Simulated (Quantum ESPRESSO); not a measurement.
# HgTe (Coloradoite): phonons by level of theory

Wanted: the same phonon run on HgTe (Coloradoite) at several levels.

Calculated with Quantum ESPRESSO 7.5; DFT LDA, scalar-relativistic, plane waves, GBRV ultrasoft pseudopotentials.

The database entry behind the starting cell differs from later determinations by our own check (about 0.5 % short), so it need not match the best structure at ambient conditions.

## (1) Set-up

It takes space group F-43m (No. 216, cubic). The conventional cell has a = 6.429 Å, b = 6.429 Å, c = 6.429 Å, α = 90.00°, β = 90.00°, γ = 90.00°. Nearest to Hg lie 4 Te at 2.78 Å. Nearest to Te lie 4 Hg at 2.78 Å. Farther neighbours and most contacts between anions are not listed.

## (2) A probe with smearing

Before anything dear is run, a loose run with smearing shows whether this is a metal and how far the cell is from rest.

The input, probe.in:

```
&control
   calculation = 'scf'
   prefix = 'x'
   outdir = './tmp'
   pseudo_dir = './pseudo'
   tprnfor = .true.
   tstress = .true.
   verbosity = 'high'
/
&system
   ibrav = 2
   celldm(1) = 12.14904926
   nat = 2
   ntyp = 2
   ecutwfc = 40.0
   ecutrho = 240.0
   occupations = 'smearing'
   smearing = 'gaussian'
   degauss = 0.01
/
&electrons
   conv_thr = 1.0d-07
   mixing_beta = 0.7
   electron_maxstep = 100
/
ATOMIC_SPECIES
 Hg    200.5920  Hg.upf
 Te    127.6000  Te.upf
ATOMIC_POSITIONS crystal
 Hg     0.000000000   0.000000000   0.000000000
 Te     0.250000000   0.250000000   0.250000000
K_POINTS automatic
 6 6 6 0 0 0
```

Command:

```bash
OMP_NUM_THREADS=1 mpirun -n 4 pw.x -nk 4 -in probe.in > probe.out
```

Output:

```text
[banners, grids, parts of the stress and lines that vanish by symmetry left out]
Program PWSCF v.7.5
     bravais-lattice index     =            2
     lattice parameter (alat)  =      12.1490  a.u.
[...]
kinetic-energy cutoff     =      40.0000  Ry
     charge density cutoff     =     240.0000  Ry
     scf convergence threshold =      1.0E-07
[...]
Exchange-correlation= SLA  PZ   NOGX NOGC
                           (   1   1   0   0   0   0   0)
[...]
24 Sym. Ops. (no inversion) found
[...]
(     0          1          0      )
                  (     0          0          1      )
[...]
(  0.0000000  1.0000000  0.0000000 )
                  (  0.0000000  0.0000000  1.0000000 )
[...]
(     1          0         -1      )
                  (     0          0         -1      )
[...]
(  0.0000000  1.0000000  0.0000000 )
[...]
(    -1          0          1      )
                  (    -1          0          0      )
[...]
(  0.0000000  0.0000000  1.0000000 )
                  (  0.0000000 -1.0000000  0.0000000 )
[...]
number of k points=    16  Gaussian smearing, width (Ry)=  0.0100
[...]
End of self-consistent calculation
[...]
the Fermi energy is     6.0942 ev
!    total energy              =    -134.07038267 Ry
[...]
convergence has been achieved in   7 iterations
[...]
atom    1 type  1   force =     0.00000000    0.00000000    0.00000000
     atom    2 type  2   force =     0.00000000    0.00000000    0.00000000
[...]
Total force =     0.000000     Total SCF correction =     0.000000
[...]
total   stress  (Ry/bohr**3)                   (kbar)     P=        6.07
[...]
XML data file, charge density, pseudopotentials, collected wavefunctions

   JOB DONE.
```

The job ended after 3.3 s (4 MPI ranks of Arm Neoverse V1, shared host).

Numbers from this step:

- volume per atom: 33.22 Å³
- pressure: 0.607 GPa
- gap on the k-mesh: 0 eV

No gap opens on this mesh, so smearing is kept; the start stands at 0.61 GPa.

## (3) Relaxing the cell and atoms

The relaxation runs at a cutoff a fifth above that of the response, since stress converges more slowly with the basis than frequencies do. Forces and stress are brought to rest with tight thresholds.

The input, relax.in:

```
&control
   calculation = 'vc-relax'
   prefix = 'x'
   outdir = './tmp'
   pseudo_dir = './pseudo'
   tprnfor = .true.
   tstress = .true.
   forc_conv_thr = 2.0d-05
   etot_conv_thr = 1.0d-07
   nstep = 40
/
&system
   ibrav = 2
   celldm(1) = 12.14904926
   nat = 2
   ntyp = 2
   ecutwfc = 48
   ecutrho = 288.0
   occupations = 'smearing'
   smearing = 'mv'
   degauss = 0.02
/
&electrons
   conv_thr = 1.0d-11
   mixing_beta = 0.7
   electron_maxstep = 100
/
&ions
/
&cell
   press_conv_thr = 0.2
/
ATOMIC_SPECIES
 Hg    200.5920  Hg.upf
 Te    127.6000  Te.upf
ATOMIC_POSITIONS crystal
 Hg     0.000000000   0.000000000   0.000000000
 Te     0.250000000   0.250000000   0.250000000
K_POINTS automatic
 10 10 10 0 0 0
```

Command:

```bash
OMP_NUM_THREADS=1 mpirun -n 4 pw.x -nk 4 -in relax.in > relax.out
```

Output:

```text
[banners, grids, parts of the stress and lines that vanish by symmetry left out]
[banner, memory and clock lines left out]
Program PWSCF v.7.5

[...]
kinetic-energy cutoff     =      48.0000  Ry
     charge density cutoff     =     288.0000  Ry
     scf convergence threshold =      1.0E-11
[...]
energy convergence thresh.=      1.0E-07
     force convergence thresh. =      2.0E-05
     press convergence thresh. =      2.0E-01
     Exchange-correlation= SLA  PZ   NOGX NOGC
                           (   1   1   0   0   0   0   0)
[...]
24 Sym. Ops. (no inversion) found
[...]
number of k points=    47  Marzari-Vanderbilt smearing, width (Ry)=  0.0200
[...]
End of self-consistent calculation
[...]
the Fermi energy is     6.0754 ev
!    total energy              =    -134.07127892 Ry
[...]
convergence has been achieved in  10 iterations
[...]
atom    1 type  1   force =    -0.00000000    0.00000000    0.00000000
     atom    2 type  2   force =     0.00000000    0.00000000    0.00000000
     Total force =     0.000000     Total SCF correction =     0.000000
[...]
total   stress  (Ry/bohr**3)                   (kbar)     P=        5.72
[...]
number of bfgs steps    =   0
[...]
CELL_PARAMETERS (alat= 12.14904926)
[...]
ATOMIC_POSITIONS (crystal)
Hg               0.0000000000        0.0000000000        0.0000000000
Te               0.2500000000        0.2500000000        0.2500000000
[...]
New effective cutoffs (rho, wfc):  287.24   47.90
[...]
End of self-consistent calculation
[...]
the Fermi energy is     6.0345 ev
!    total energy              =    -134.07132320 Ry
[...]
convergence has been achieved in   5 iterations
[...]
atom    1 type  1   force =     0.00000000   -0.00000000   -0.00000000
     atom    2 type  2   force =     0.00000000    0.00000000   -0.00000000
     Total force =     0.000000     Total SCF correction =     0.000000
[...]
total   stress  (Ry/bohr**3)                   (kbar)     P=        4.24
[...]
number of bfgs steps    =   1
[...]
CELL_PARAMETERS (alat= 12.14904926)
[...]
ATOMIC_POSITIONS (crystal)
Hg              -0.0000000000       -0.0000000000       -0.0000000000
Te               0.2500000000        0.2500000000        0.2500000000
[...]
New effective cutoffs (rho, wfc):  286.63   47.80
[...]
End of self-consistent calculation
[...]
the Fermi energy is     5.9897 ev
!    total energy              =    -134.07135774 Ry
[...]
convergence has been achieved in   7 iterations
[...]
atom    1 type  1   force =     0.00000000    0.00000000    0.00000000
     atom    2 type  2   force =     0.00000000    0.00000000    0.00000000
     Total force =     0.000000     Total SCF correction =     0.000000
[...]
total   stress  (Ry/bohr**3)                   (kbar)     P=        2.65
[...]
number of bfgs steps    =   2
[...]
CELL_PARAMETERS (alat= 12.14904926)
[...]
ATOMIC_POSITIONS (crystal)
[...]
New effective cutoffs (rho, wfc):  285.71   47.65
[...]
End of self-consistent calculation
[...]
the Fermi energy is     5.9228 ev
!    total energy              =    -134.07138107 Ry
[...]
convergence has been achieved in   8 iterations
[...]
atom    1 type  1   force =    -0.00000000   -0.00000000    0.00000000
     atom    2 type  2   force =    -0.00000000   -0.00000000   -0.00000000
     Total force =     0.000000     Total SCF correction =     0.000000
[...]
total   stress  (Ry/bohr**3)                   (kbar)     P=        0.32
[...]
number of bfgs steps    =   3
[...]
CELL_PARAMETERS (alat= 12.14904926)
[...]
ATOMIC_POSITIONS (crystal)
[...]
New effective cutoffs (rho, wfc):  285.59   47.63
[...]
End of self-consistent calculation
[...]
the Fermi energy is     5.9137 ev
!    total energy              =    -134.07138139 Ry
[...]
convergence has been achieved in   6 iterations
[...]
atom    1 type  1   force =    -0.00000000   -0.00000000    0.00000000
     atom    2 type  2   force =    -0.00000000   -0.00000000    0.00000000
     Total force =     0.000000     Total SCF correction =     0.000000
[...]
total   stress  (Ry/bohr**3)                   (kbar)     P=        0.00
[...]
number of bfgs steps    =   4
[...]
small trust_radius: resetting bfgs history
[...]
CELL_PARAMETERS (alat= 12.14904926)
[...]
ATOMIC_POSITIONS (crystal)
[...]
New effective cutoffs (rho, wfc):  285.59   47.63
[...]
End of self-consistent calculation
[...]
the Fermi energy is     5.9137 ev
!    total energy              =    -134.07138139 Ry
[...]
convergence has been achieved in   3 iterations
[...]
atom    1 type  1   force =     0.00000000    0.00000000    0.00000000
     atom    2 type  2   force =    -0.00000000    0.00000000   -0.00000000
     Total force =     0.000000     Total SCF correction =     0.000000
[...]
total   stress  (Ry/bohr**3)                   (kbar)     P=        0.00
[...]
bfgs converged in   6 scf cycles and   5 bfgs steps
[...]
End of BFGS Geometry Optimization
     Final enthalpy           =    -134.0713813916 Ry
     File ./tmp/x.bfgs deleted, as requested
[...]
CELL_PARAMETERS (alat= 12.14904926)
[...]
ATOMIC_POSITIONS (crystal)
Hg               0.0000000000        0.0000000000       -0.0000000000
Te               0.2500000000        0.2500000000        0.2500000000
[...]
Final scf calculation at the relaxed structure.
[...]
kinetic-energy cutoff     =      48.0000  Ry
     charge density cutoff     =     288.0000  Ry
     scf convergence threshold =      1.0E-13
[...]
press convergence thresh. =      2.0E-01
     Exchange-correlation= SLA  PZ   NOGX NOGC
                           (   1   1   0   0   0   0   0)
[...]
24 Sym. Ops. (no inversion) found
[...]
number of k points=    47  Marzari-Vanderbilt smearing, width (Ry)=  0.0200
[...]
c_bands:  1 eigenvalues not converged
[...]
End of self-consistent calculation
[...]
the Fermi energy is     5.9137 ev
!    total energy              =    -134.07138623 Ry
[...]
convergence has been achieved in  13 iterations
[...]
atom    1 type  1   force =     0.00000000    0.00000000   -0.00000000
     atom    2 type  2   force =    -0.00000000    0.00000000    0.00000000
     Total force =     0.000000     Total SCF correction =     0.000000
[...]
total   stress  (Ry/bohr**3)                   (kbar)     P=       -0.02
[...]
XML data file, charge density, pseudopotentials, collected wavefunctions
```

It took 50 s on 4 MPI ranks; 3.3 min of CPU time.

The steps of the relaxation:

| step | energy less that of the first step (eV) | largest force (eV/Å) | pressure (GPa) | volume (Å³) |
| --- | --- | --- | --- | --- |
| 1 | 0.0000 | 0.0000 | 0.57 | 66.43 |
| 2 | -0.0006 | 0.0000 | 0.42 | 66.62 |
| 3 | -0.0011 | 0.0000 | 0.27 | 66.84 |
| 4 | -0.0014 | 0.0000 | 0.03 | 67.16 |
| 5 | -0.0014 | 0.0000 | 0.00 | 67.20 |
| 6 | -0.0014 | 0.0000 | 0.00 | 67.20 |
| 7 | -0.0015 | 0.0000 | 0.00 | 67.20 |

| conventional cell, symmetrised | before | after | change |
| --- | --- | --- | --- |
| a (Å) | 6.429 | 6.454 | +0.4 % |
| b (Å) | 6.429 | 6.454 | +0.4 % |
| c (Å) | 6.429 | 6.454 | +0.4 % |
| volume (Å³/atom) | 33.22 | 33.60 | +1.2 % |

The relaxed structure:

```
Hg Te
1.0
    -3.22692    0.00000    3.22692
     0.00000    3.22692    3.22692
    -3.22692    3.22692    0.00000
Hg Te
1 1
Direct
  0.00000 0.00000 0.00000
  0.25000 0.25000 0.25000
```

The last row of the table of steps is pw.x's closing run on a basis chosen anew for the final cell, so its energy can jump.

This step gave:

| Item | Value |
| --- | --- |
| volume per atom | 33.60 Å³ |
| pressure | -0.002 GPa |

The volume changes by +1.2 % from the cell with which this run began.

## (4) Ground state

The response is built on this ground state, so it is converged far tighter than an energy would need. Smearing stays on, as the first look found no gap above 0.3 eV.

The input, scf.in:

```
&control
   calculation = 'scf'
   prefix = 'x'
   outdir = './tmp'
   pseudo_dir = './pseudo'
   tprnfor = .true.
   tstress = .true.
/
&system
   ibrav = 2
   celldm(1) = 12.19600266
   nat = 2
   ntyp = 2
   ecutwfc = 40.0
   ecutrho = 240.0
   occupations = 'smearing'
   smearing = 'mv'
   degauss = 0.02
/
&electrons
   conv_thr = 1.0d-12
   mixing_beta = 0.7
   electron_maxstep = 100
/
ATOMIC_SPECIES
 Hg    200.5920  Hg.upf
 Te    127.6000  Te.upf
ATOMIC_POSITIONS crystal
 Hg     0.000000000   0.000000000   0.000000000
 Te     0.250000000   0.250000000   0.250000000
K_POINTS automatic
 12 12 12 0 0 0
```

Command:

```bash
OMP_NUM_THREADS=1 mpirun -n 4 pw.x -nk 4 -in scf.in > scf.out
```

Output:

```text
[banners, grids, parts of the stress and lines that vanish by symmetry left out]
[banner, memory and clock lines left out]
Program PWSCF v.7.5

[...]
kinetic-energy cutoff     =      40.0000  Ry
     charge density cutoff     =     240.0000  Ry
     scf convergence threshold =      1.0E-12
[...]
Exchange-correlation= SLA  PZ   NOGX NOGC
                           (   1   1   0   0   0   0   0)
[...]
24 Sym. Ops. (no inversion) found
[...]
number of k points=    72  Marzari-Vanderbilt smearing, width (Ry)=  0.0200
[...]
End of self-consistent calculation
[...]
the Fermi energy is     5.8911 ev
!    total energy              =    -134.07139067 Ry
[...]
convergence has been achieved in  12 iterations
[...]
atom    1 type  1   force =     0.00000000    0.00000000    0.00000000
     atom    2 type  2   force =     0.00000000    0.00000000    0.00000000
     Total force =     0.000000     Total SCF correction =     0.000000
[...]
total   stress  (Ry/bohr**3)                   (kbar)     P=        0.01
[...]
XML data file, charge density, pseudopotentials, collected wavefunctions
```

It took 13 s on 4 MPI ranks.

Numbers from this step:

| Property | Result |
| --- | --- |
| pressure | 0.001 GPa |

The cell stands at 0.001 GPa, close enough for phonons.

## (5) Zone-centre response

At q = 0 one unit cell holds all displacements; symmetry groups them into irreducible representations that are solved one by one. With smeared occupations no response to a homogeneous field can be asked.

The input, ph.in:

```
phonons
&inputph
   prefix = 'x'
   outdir = './tmp'
   fildyn = 'g.dyn'
   tr2_ph = 1.0d-18
   alpha_mix(1) = 0.4
   nmix_ph = 8
/
0.000000000000 0.000000000000 0.000000000000
```

Command:

```bash
OMP_NUM_THREADS=1 mpirun -n 4 ph.x -nk 4 -in ph.in > ph.out
```

Output:

```text
[banners, grids, parts of the stress and lines that vanish by symmetry left out]
[banner, memory and clock lines left out]
Program PHONON v.7.5

     ./tmp/x.save/

     IMPORTANT: XC functional enforced from input :
     Exchange-correlation= PZ
                           (   1   1   0   0   0   0   0)
     Any further DFT definition will be discarded
     Please, verify this is what you really want

     G-vector sticks info

     Reading collected, re-writing distributed wavefunctions in ./tmp/

     Number and degeneracy of irreps per q-point
       N         xq(1)         xq(2)         xq(3)   N irreps
       1   0.000000000   0.000000000   0.000000000       2
        3   3

     Calculation of q =    0.0000000   0.0000000   0.0000000

     phonons

     bravais-lattice index     =            2
     lattice parameter (alat)  =      12.1960  a.u.
     unit-cell volume          =     453.5159 (a.u.)^3
     number of atoms/cell      =            2
     number of atomic types    =            2
     kinetic-energy cut-off    =      40.0000  Ry
     charge density cut-off    =     240.0000  Ry
     convergence threshold     =      1.0E-18
     beta                      =       0.4000
     number of iterations used =            8
     Exchange-correlation= PZ
                           (   1   1   0   0   0   0   0)

     celldm(1)=   12.19600  celldm(2)=    0.00000  celldm(3)=    0.00000
     celldm(4)=    0.00000  celldm(5)=    0.00000  celldm(6)=    0.00000

     crystal axes: (cart. coord. in units of alat)
               a(1) = ( -0.5000  0.0000  0.5000 )
               a(2) = (  0.0000  0.5000  0.5000 )
               a(3) = ( -0.5000  0.5000  0.0000 )

     reciprocal axes: (cart. coord. in units 2 pi/alat)
               b(1) = ( -1.0000 -1.0000  1.0000 )
               b(2) = (  1.0000  1.0000  1.0000 )
               b(3) = ( -1.0000  1.0000 -1.0000 )

     Atoms inside the unit cell:

     Cartesian axes

     site n.  atom      mass           positions (alat units)
        1  Hg    200.5920   tau(    1) = (    0.00000    0.00000    0.00000  )
        2  Te    127.6000   tau(    2) = (   -0.25000    0.25000    0.25000  )

     Computing dynamical matrix for
                    q = (   0.0000000   0.0000000   0.0000000 )

     25 Sym.Ops. (with q -> -q+G )

     G cutoff =  904.2459  (  28571 G-vectors)     FFT grid: ( 45, 45, 45)
     G cutoff =  602.8306  (  15473 G-vectors)  smooth grid: ( 36, 36, 36)

     number of k points=    72  Marzari-Vanderbilt smearing, width (Ry)=  0.0200
                       cart. coord. in units 2pi/alat
        k(    1) = (   0.0000000   0.0000000   0.0000000), wk =   0.0011574
        k(    2) = (  -0.0833333   0.0833333  -0.0833333), wk =   0.0092593
        k(    3) = (  -0.1666667   0.1666667  -0.1666667), wk =   0.0092593
        [... further k-points left out ...]

     PseudoPot. # 1 for Hg read from file:
     ./pseudo/Hg.upf
     Pseudo is Ultrasoft + core correction, Zval = 12.0
     Using radial grid of  985 points,  6 beta functions with:
                l(1) =   0
                l(2) =   0
                l(3) =   1
                l(4) =   1
                l(5) =   2
                l(6) =   2
     Q(r) pseudized with  8 coefficients,  rinner =    2.000   2.000   2.000
                                                       2.000   2.000

     PseudoPot. # 2 for Te read from file:
     ./pseudo/Te.upf
     Pseudo is Ultrasoft + core correction, Zval =  6.0
     Using radial grid of  891 points,  5 beta functions with:
                l(1) =   0
                l(2) =   0
                l(3) =   1
                l(4) =   1
                l(5) =   2
     Q(r) pseudized with  6 coefficients,  rinner =    1.800   1.800   1.800
                                                       1.800   1.800

     Mode symmetry, T_d (-43m)  point group:

     Atomic displacements:
     There are    2 irreducible representations

     Representation     1      3 modes -  To be done

     Representation     2      3 modes -  To be done

     Alpha used in Ewald sum =   2.4000

     Representation #   1 modes #   1   2   3

     Self-consistent Calculation
      iter #   1   av.it.:   5.8
      thresh= 1.000E-02 alpha_mix =  0.400 |ddv_scf|^2 =  2.390E-08
      iter #   2   av.it.:  12.2
      thresh= 1.546E-05 alpha_mix =  0.400 |ddv_scf|^2 =  3.588E-09
      iter #   3   av.it.:  12.6
      thresh= 5.990E-06 alpha_mix =  0.400 |ddv_scf|^2 =  2.956E-10
      iter #   4   av.it.:  13.1
      thresh= 1.719E-06 alpha_mix =  0.400 |ddv_scf|^2 =  3.521E-12
      iter #   5   av.it.:  13.0
      thresh= 1.876E-07 alpha_mix =  0.400 |ddv_scf|^2 =  1.903E-13
      iter #   6   av.it.:  12.9
      thresh= 4.363E-08 alpha_mix =  0.400 |ddv_scf|^2 =  1.529E-14
      iter #   7   av.it.:  13.0
      thresh= 1.237E-08 alpha_mix =  0.400 |ddv_scf|^2 =  3.869E-16
      iter #   8   av.it.:  13.2
      thresh= 1.967E-09 alpha_mix =  0.400 |ddv_scf|^2 =  4.529E-18
      iter #   9   av.it.:  13.0
      thresh= 2.128E-10 alpha_mix =  0.400 |ddv_scf|^2 =  7.551E-19

     End of self-consistent calculation

     Convergence has been achieved

     Representation #   2 modes #   4   5   6

     Self-consistent Calculation
      iter #   1   av.it.:   7.4
      thresh= 1.000E-02 alpha_mix =  0.400 |ddv_scf|^2 =  8.607E-07
      iter #   2   av.it.:  12.5
      thresh= 9.277E-05 alpha_mix =  0.400 |ddv_scf|^2 =  3.573E-08
      iter #   3   av.it.:  12.8
      thresh= 1.890E-05 alpha_mix =  0.400 |ddv_scf|^2 =  1.544E-10
      iter #   4   av.it.:  13.4
      thresh= 1.243E-06 alpha_mix =  0.400 |ddv_scf|^2 =  6.429E-12
      iter #   5   av.it.:  13.2
      thresh= 2.536E-07 alpha_mix =  0.400 |ddv_scf|^2 =  3.602E-13
      iter #   6   av.it.:  12.4
      thresh= 6.001E-08 alpha_mix =  0.400 |ddv_scf|^2 =  4.295E-14
      iter #   7   av.it.:  13.0
      thresh= 2.073E-08 alpha_mix =  0.400 |ddv_scf|^2 =  4.515E-16
      iter #   8   av.it.:  13.5
      thresh= 2.125E-09 alpha_mix =  0.400 |ddv_scf|^2 =  7.587E-18
      iter #   9   av.it.:  12.2
      thresh= 2.755E-10 alpha_mix =  0.400 |ddv_scf|^2 =  1.745E-18
      iter #  10   av.it.:  12.9
      thresh= 1.321E-10 alpha_mix =  0.400 |ddv_scf|^2 =  4.806E-21

     End of self-consistent calculation

     Convergence has been achieved

     Number of q in the star =    1
     List of q in the star:
          1   0.000000000   0.000000000   0.000000000

     Diagonalizing the dynamical matrix

     q = (    0.000000000   0.000000000   0.000000000 )

 **************************************************************************
     freq (    1) =      -0.152742 [THz] =      -5.094915 [cm-1]
     freq (    2) =      -0.152742 [THz] =      -5.094915 [cm-1]
     freq (    3) =      -0.152742 [THz] =      -5.094915 [cm-1]
     freq (    4) =       3.540774 [THz] =     118.107523 [cm-1]
     freq (    5) =       3.540774 [THz] =     118.107523 [cm-1]
     freq (    6) =       3.540774 [THz] =     118.107523 [cm-1]
 **************************************************************************

     Mode symmetry, T_d (-43m)  point group:

     freq (   1-   3) =         -5.1  [cm-1]   --> T_2  G_15 P_4   I+R
     freq (   4-   6) =        118.1  [cm-1]   --> T_2  G_15 P_4   I+R
```

It took 2.7 min on 4 MPI ranks.

Read from the output:

| Quantity | Value |
| --- | --- |
| largest acoustic frequency at the zone centre before the sum rule | -5.09 cm⁻¹ |
| highest optical zone-centre mode (no LO-TO term) | 118.1 cm⁻¹ |
| lowest optical zone-centre mode | 118.1 cm⁻¹ |

The acoustic modes at Γ come out as far as 5.1 cm⁻¹ from zero, where they should vanish, a small numerical error.

(Part 1 of 5 ends here.)

[Host names and launcher messages were left out of these logs when they were recorded.]

[Logs are printed without paths, hosts, clocks, repeated set-up lines and the standing remarks that a program may print on its own settings, such as how far it seeks lower states.]

[Hosts, paths, dates, database ids (printed as entryN), source tags and the programs' standing remarks are cut or masked in the printed files.]
